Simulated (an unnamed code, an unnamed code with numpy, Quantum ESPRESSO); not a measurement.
# BN: band edges in two programs, part 3 of 3

Wanted: the same band-edge quantities of BN from two programs at one cell.

Quantum ESPRESSO 7.5 and the unnamed code; DFT LDA, scalar-relativistic, plane waves, GBRV ultrasoft pseudopotentials (the session's first sound run).

So far, gap (eV): step 4 (effective masses, Quantum ESPRESSO) 3.22.

### Step 8. Effective masses, the unnamed code

Level of this step: DFT LDA, scalar-relativistic, plane waves, PAW (unnamed code).

Input file input.yaml:

```yaml
crystal:
  lattice:
    - [0.0, 3.257937797, 2.155669083]
    - [1.246631954, 0.0, 2.155669083]
    - [1.246631954, 3.257937797, 0.0]
  atoms:
    - { symbol: B, position: [0.000133308, 0.000133308, 0.999866692] }
    - { symbol: "N", position: [0.666566692, 0.666566692, 0.333433308] }
kpoints:
  mp_grid: { grid: [10, 10, 10] }
hamiltonian:
  xc: lda
scf:
  occupations: { method: gaussian, width: 0.01 }
  n_extra_bands: 8
output:
  eigenvalues: true
  eigenstates:
    kpoints:
      - [0.0, -0.5, -0.5]
      - [0.0, -0.498412739, -0.498412739]
      - [0.004148135, -0.5, -0.495851865]
      - [0.002744683, -0.497255317, -0.5]
      - [0.002933175, -0.498877637, -0.495944462]
      - [-0.002933175, -0.498877637, -0.501810811]
      - [0.001940784, -0.496936853, -0.498877637]
      - [-0.001940784, -0.500818421, -0.498877637]
      [... 151 more points cut here ...]
checkpoint:
  read: start.run
  write: ck
  compress: false
  write_wavefunctions: false
  write_every: 100000
```

Run with:

```sh
dft run input.yaml --threads 4 --pin off --max-ram 9216MiB --backend cpu --events-out ev --progress --plain --runs-dir out
```

Numbers of over 12 decimals in the logs are rounded to 6 here.

The program printed:

```text
[...]
Crystal: 2 atoms, lattice volume = 17.510 Å³
Basis set: ecut = 420 eV, 337 PW (Γ)
Bands: 12, of which v1, the nominal top of the filled ones, is band 4 counted from 1 (3 counted from 0)
Symmetry: 4 space group operations
[...]
k-points: 171 of 1000 (time reversal used)
[...]
Fermi energy:    6.604303 eV
[...]
--- Band table (eV; the first three rows and the last of 171) ---
  k-point 0: bands = [-12.9517, 0.6573, 3.4574, 3.4605, 9.8138, 16.3712, 16.4923, 17.9436, ... 4 higher]
  k-point 1: bands = [-12.7457, 0.8231, 2.6769, 3.0870, 10.2837, 16.3543, 17.2015, 17.2709, ... 4 higher]
  k-point 2: bands = [-12.1454, 0.7904, 1.3584, 2.2543, 11.4492, 15.3849, 16.2020, 19.4722, ... 4 higher]
  k-point 170: bands = [-9.7011, -4.3002, 0.6182, 4.5682, 10.9321, 14.3614, 16.9833, 18.8630, ... 4 higher]
[key lines of the parts left out:]
SCF converged after 6 iterations
Free energy (F): -526.343185 eV
```

Run time: 1.7 s. Hardware: 4 threads of AMD EPYC 7R13 (Zen 3), shared host; peak memory 0.34 GiB.

Numbers from this step:

```
gap                             : 3.231 eV
least direct gap at the extrema : 4.995 eV
```

Principal masses from central differences at 0.008 and 0.03 1/Å; none where several bands meet, where no mass tensor could be fitted or where the gap at the point is too small for a parabola; further search points (duplicates, points on the flank of a listed extremum, points without a mass tensor) are left out. Band extrema:

```
      band             point      k1      k2      k3  valleys in the zone  degeneracy  E - E_VBM (eV)  direct gap there (eV)  m1 (m_e)  m2 (m_e)  m3 (m_e)  DOS mass of one valley (m_e)  conductivity mass (m_e)  non-parabolicity (1/eV)
conduction                 T       0    -0.5    -0.5                    1           1           3.231                  5.146     0.211     0.742      2.31                         0.712                     0.46                        -
   valence  (0.5,0.37,-0.14)  0.4994  0.3656  -0.135                    2           1               0                  4.995     0.661     0.794      1.88                         0.995                    0.908                        -
```

Cartesian directions of the cell. Directional masses, by row:

```
      band             point  branch from the edge  offset from the edge (eV)  m along 100 (m_e)  m along 010 (m_e)  m along 001 (m_e)  m along 110 (m_e)  m along 101 (m_e)  m along 011 (m_e)  m along 111 (m_e)
conduction                 T                     1                          0               2.31              0.742              0.211               1.12              0.386              0.328               0.46
   valence  (0.5,0.37,-0.14)                     1                          0              0.791               1.87              0.663               1.13              0.722              0.977              0.909
```

The refined gap is 3.231 eV, 105 meV under the value on the ground-state mesh, which misses an extremum.

### Step 9. Transport from the interpolated bands, the unnamed code

This step: DFT LDA, scalar-relativistic, plane waves, PAW (unnamed code with numpy post-processing).

Numbers from this step:

```
hole density-of-states mass at 300 K     : 1.35 m_e, all valleys
electron density-of-states mass at 300 K : 0.7 m_e, all valleys; rough where light
gap used                                 : 3.231 eV
```

Mean of the diagonal. The Seebeck coefficient by n-type doping:

```
n-type doping (cm^-3)  300 K (μV/K)  600 K (μV/K)  900 K (μV/K)
               1.0e17             -          -737          -792
               1.0e18             -          -539          -594
               3.0e18             -          -445          -499
               1.0e19             -          -342          -396
               3.0e19             -          -252          -304
               1.0e20             -          -160          -207
               3.0e20         -48.9         -92.7          -130
               1.0e21         -21.9         -44.1         -69.4
```

Mean of the diagonal. Seebeck coefficient against p-type doping:

```
p-type doping (cm^-3)  300 K (μV/K)  600 K (μV/K)  900 K (μV/K)
               1.0e17           761           858           920
               1.0e18           563           659           721
               3.0e18           469           565           627
               1.0e19           366           461           523
               3.0e19           274           368           429
               1.0e20           180           268           328
               3.0e20           108           184           240
               1.0e21          56.1           110           156
```

Settings: bands on 12×12×12 points, 1687 star functions (5 a point), sums on 77×77×77; no shift of the gap.

The thermal density-of-states mass of electrons, 0.7 mₑ, agrees with 0.71 mₑ from the curvature and the valley count.

### Step 10. Deformation potentials, the unnamed code

Numbers from this step:

| Item | Value |
| --- | --- |
| modulus for uniform scaling (Voigt) | 253.3 GPa |
| conduction volume potential | 3.185 eV, from the electrostatic potential at the nuclei |
| valence volume potential | 3.11 eV, from the electrostatic potential at the nuclei |
| longitudinal constants | 907.6, 30.9, 914.1 GPa, along x, y and z of the run's Cartesian frame, ions relaxed |
| effective acoustic potentials | 5.69, 4.63 eV, electrons and holes, as the scattering model takes them: the volume part, with a shear part where a uniaxial potential or b and d were obtained; below cubic symmetry the r.m.s. over the strain directions that were run, each counted once |
| bulk modulus | 29.1 GPa |
| volume deformation potential of the gap | 0.076 eV, dE_gap/dlnV |

Central differences at +-0.005; hydro per unit volume strain; mean over a degenerate set; potential at the nuclei: smooth potential under a Gaussian of 0.2 Å, mean over atoms; neither reference gives absolute potentials. Deformation, by row:

```
strain        band             point  kx (Å⁻¹)  ky (Å⁻¹)  kz (Å⁻¹)  dE/d(strain), from the electrostatic potential at the nuclei (eV)  the same from the deepest semicore band (eV)  lowest branch less the mean (eV)  highest branch less the mean (eV)
 hydro  conduction                 T         0    -0.964    -1.457                                                              3.185                                             -                                 -                                  -
 hydro     valence  (0.5,0.37,-0.14)    -0.677     0.001     1.457                                                               3.11                                             -                                 -                                  -
    xx  conduction                 T         0    -0.964    -1.457                                                              8.271                                             -                                 -                                  -
    xx     valence  (0.5,0.37,-0.14)    -0.677     0.001     1.457                                                              6.105                                             -                                 -                                  -
    yy  conduction                 T         0    -0.964    -1.457                                                              4.384                                             -                                 -                                  -
    yy     valence  (0.5,0.37,-0.14)    -0.677     0.001     1.457                                                             -1.694                                             -                                 -                                  -
    zz  conduction                 T         0    -0.964    -1.457                                                             -3.103                                             -                                 -                                  -
    zz     valence  (0.5,0.37,-0.14)    -0.677     0.001     1.457                                                              4.922                                             -                                 -                                  -
```

One per cent more volume, by uniform scaling, moves the gap of 3.23 eV by +1 meV.

### Step 11. Zone-centre phonons and dielectric response, the unnamed code

Polar scattering is set by the two dielectric constants and the longitudinal optical modes, which linear response at the zone centre gives.

This step: DFT LDA, scalar-relativistic, plane waves, PAW (unnamed code).

input.yaml, the sections that differ from step 8:

```yaml
scf:
  occupations: { method: fixed }
output:
  eigenvalues: true
phonons:
  method: dfpt
  dielectric: true
  rigid_motions: translations
# crystal, kpoints, hamiltonian: as in step 8
# checkpoint: removed
```

The program printed:

```text
[...]
Crystal: 2 atoms, lattice volume = 17.510 Å³
Basis set: ecut = 420 eV, 337 PW (Γ), exchange–correlation on 60×60×60 points (8 copies of the dense FFT grid, shifted against one another)
Bands: 8, of which v1, the nominal top of the filled ones, is band 4 counted from 1 (3 counted from 0)
Symmetry: 4 space group operations
k-points: 504 of 1000 (irreducible under 1 space group operation, time reversal used)
[...]
SCF iter   1: F=—  HF=-526.346343 eV  |F-HF|=—  |Δ(HF+E_count)|=         —  Δρ=8.80e-3  dr2=1.24e-2  ethr=1.77e-3  ⟨swp⟩=3.9  Hψ=22481  notcnv=0  defer=871
[...]
SCF iter   7: F=-526.343185 eV  HF=-526.343185 eV  |F-HF|=3.10e-11  |Δ(HF+E_count)|=   2.02e-9  Δρ=1.01e-6  dr2=5.58e-11  ethr=1.25e-12  ⟨swp⟩=5.0  Hψ=21905  notcnv=0
SCF 1 converged in 7 iterations: F = -526.343185 eV  dr2 = 5.58e-11
[...]
DFPT response loops at Γ: preconditioner auto → none (the input reference at scf.mixing.eps_inf says where Resta's filter doesn't serve); β = 0.50; Broyden in place of MSR1
── the response to a field inside a basis, on 10×10×10 k-points: an SCF that follows is theirs, and a resumed run solves both again ──
Bands: 5, of which v1, the nominal top of the filled ones, is band 4 counted from 1 (3 counted from 0)
k-points: 500 of 1000 (irreducible under 1 space group operation, time reversal used)
[...]
Eigensolver: Dense (500 Hₖ)
SCF iter   1: F=—  HF=-526.348238 eV  |F-HF|=—  |Δ(HF+E_count)|=         —  Δρ=7.13e-4  dr2=1.20e-5  ethr=1.00e-1
[...]
SCF iter   4: F=-526.348239 eV  HF=-526.348239 eV  |F-HF|=1.02e-10  |Δ(HF+E_count)|=   2.57e-7  Δρ=1.01e-5  dr2=5.03e-9  ethr=1.33e-8
SCF 1 converged in 4 iterations: F = -526.348239 eV  dr2 = 5.03e-9
[...]
SCF converged after 7 iterations
Free energy (F): -526.343185 eV
[...]
Internal energy: -526.343185 eV  (E = F + TS)
E sigma→0 (E₀):  -526.343185 eV
Fermi energy:    4.936400 eV
[...]
--- Band table (eV; the first three rows and the last of 504) ---
[...]
--- Phonons (Γ-DFPT): 6 representative perturbations + reference, on 504 of 1000 k-points (Σ response iterations 18) ---
  k mesh reduced under 1 symmetry operation, with k and −k counted as one. Each operation leaves every solved perturbation unchanged. A smaller set is not considered because the run solves the response to a homogeneous field
  ASR residual: 9.518e-4 → 0.000e0 eV/Å²; symmetrization residual: 6.293e-7 eV/Å²
  ASR residual per site (eV/Å²): 2.34e-4 9.52e-4
  Γ frequencies (cm⁻¹): 0.00 0.00 0.00 762.34 1380.28 1380.96
  ε∞ (high-frequency dielectric tensor):
        4.911641     0.000000     0.000000
        0.000000     2.760954     0.000000
        0.000000     0.000000     4.944608
  ε⁰ (static dielectric tensor: ions relaxed, cell fixed):
        6.669598     0.000000     0.000000
        0.000000     3.185380     0.000000
        0.000000     0.000000     6.696464
  ε⁰ − ε∞ (ionic part):
        1.757957     0.000000     0.000000
        0.000000     0.424426     0.000000
        0.000000     0.000000     1.751856
  softest optical mode at Γ: 762.34 cm⁻¹; the repairs (sum rule, projections) moved no ω² at Γ by more than (4.31 cm⁻¹)²
  Born effective charges Z* (e; rows j = field, columns β = displacement):
    site 0:
         2.69793    0.00000    0.00000
         0.00000    0.73180    0.00000
         0.00000    0.00000    2.69193
    site 1:
        -2.69793    0.00000    0.00000
         0.00000   -0.73180    0.00000
         0.00000    0.00000   -2.69193
  Z* charge neutrality: 1.107e-3 e pre-enforcement
  solved inside a basis spanned on kpoints, on 10×10×10 k-points, its susceptibility summed on 14×14×14: ε∞ is read to err by 1.3e-2, Z* by 9.7e-3 e (field_mesh: kpoints solves on kpoints); Z* is corrected for what the basis lacks
  optical modes at Γ without the LO–TO term, one row a degenerate level:
      ω (cm⁻¹)  modes    IR ((D/Å)²/amu)
        762.34      1             2.0250
       1380.28      1            27.4010
       1380.96      1            27.5233
  optical modes at Γ + LO–TO along q̂ = [1.0000, 0.0000, 0.0000]:
      ω (cm⁻¹)  modes    IR ((D/Å)²/amu)
        762.34      1             2.0250
       1380.28      1            27.4010
       1609.22      1            27.5233
  optical modes at Γ + LO–TO along q̂ = [0.0000, 1.0000, 0.0000]:
      ω (cm⁻¹)  modes    IR ((D/Å)²/amu)
        818.84      1             2.0250
       1380.28      1            27.4010
       1380.96      1            27.5233
  optical modes at Γ + LO–TO along q̂ = [0.0000, 0.0000, 1.0000]:
      ω (cm⁻¹)  modes    IR ((D/Å)²/amu)
        762.34      1             2.0250
       1380.96      1            27.5233
       1606.29      1            27.4010
```

The job ended after 24 s (4 threads; peak memory 0.73 GiB; 87 s of CPU time).

In the SCF lines HF is the Harris–Foulkes energy and dr2 the Hartree energy of the density residual, in eV; the loop may stop once dr2 is under the threshold and the program's other checks hold. Hψ counts applications of the Hamiltonian.

This step gave:

```yaml
vbm_k: -0.5, 0.4, -0.1000
cbm_k: 0, -0.5, -0.5
gamma_frequencies: 0, 0, 0, 762.3, 1380, 1381 cm⁻¹ (negative: imaginary), no LO-TO term
point_group: mm2
```

ε∞:

```
4.91 0.00 0.00
0.00 2.76 0.00
0.00 0.00 4.94
```

ε₀ (ions relaxed, fixed cell):

```
6.67 0.00 0.00
0.00 3.19 0.00
0.00 0.00 6.70
```

Born charge (rows field, columns displacement) (e), principal values of the symmetric part by kind of site:

```
atom  atoms with these values    low  middle   high   mean
  B1                        1   0.73    2.69   2.70   2.04
  N2                        1  -2.70   -2.69  -0.73  -2.04
```

In full for B1:

```
2.70 0.00 0.00
0.00 0.73 0.00
0.00 0.00 2.69
```

The ions raise the dielectric constant from 4.21 to 5.52, as means over the axes. At Γ itself the modes leave out the LO-TO term; with it the longitudinal polar modes lie above their transverse partners.

### Step 12. What came out

```yaml
gap: 3.22 (Quantum ESPRESSO), 3.23 (unnamed code) eV
electron_conductivity_mass: 0.458 (Quantum ESPRESSO), 0.46 (unnamed code) mₑ
seebeck_p_type_1e19_cm_minus3_300_k: 366 (Quantum ESPRESSO), 366 (unnamed code) µV/K
volume_deformation_potential_of_the_gap: 0.111 (Quantum ESPRESSO), 0.076 (unnamed code) eV
bulk_modulus: 28.8 (Quantum ESPRESSO), 29.1 (unnamed code) GPa
```

In words: The gaps differ by 10 meV. Among the quantities of the table that exceed 0.2 in their units, and the masses, the largest relative difference is in the bulk modulus (1.0 %), and the median over these 4 is 0.4 %. The programs use different potentials, which explains part of the differences. Potentials of a single edge depend on each program's reference level, so only differences of edges are ranked here. The runs shown took, of CPU time, 1.7 min in the unnamed code, on shared hosts. The structure was relaxed in Quantum ESPRESSO beforehand. The strained runs behind the potentials are not shown. Semilocal functionals usually give gaps that are too small, and light masses that are too light along with them.

[Launcher and loader lines and one remark on files are left out of these logs.]

[Logs are printed without paths, hosts, clocks, repeated set-up lines and the standing remarks that a program may print on its own settings, such as how far it seeks lower states.]

[Hosts, paths, dates, database ids (printed as entryN), source tags and the programs' standing remarks are cut or masked in the printed files.]
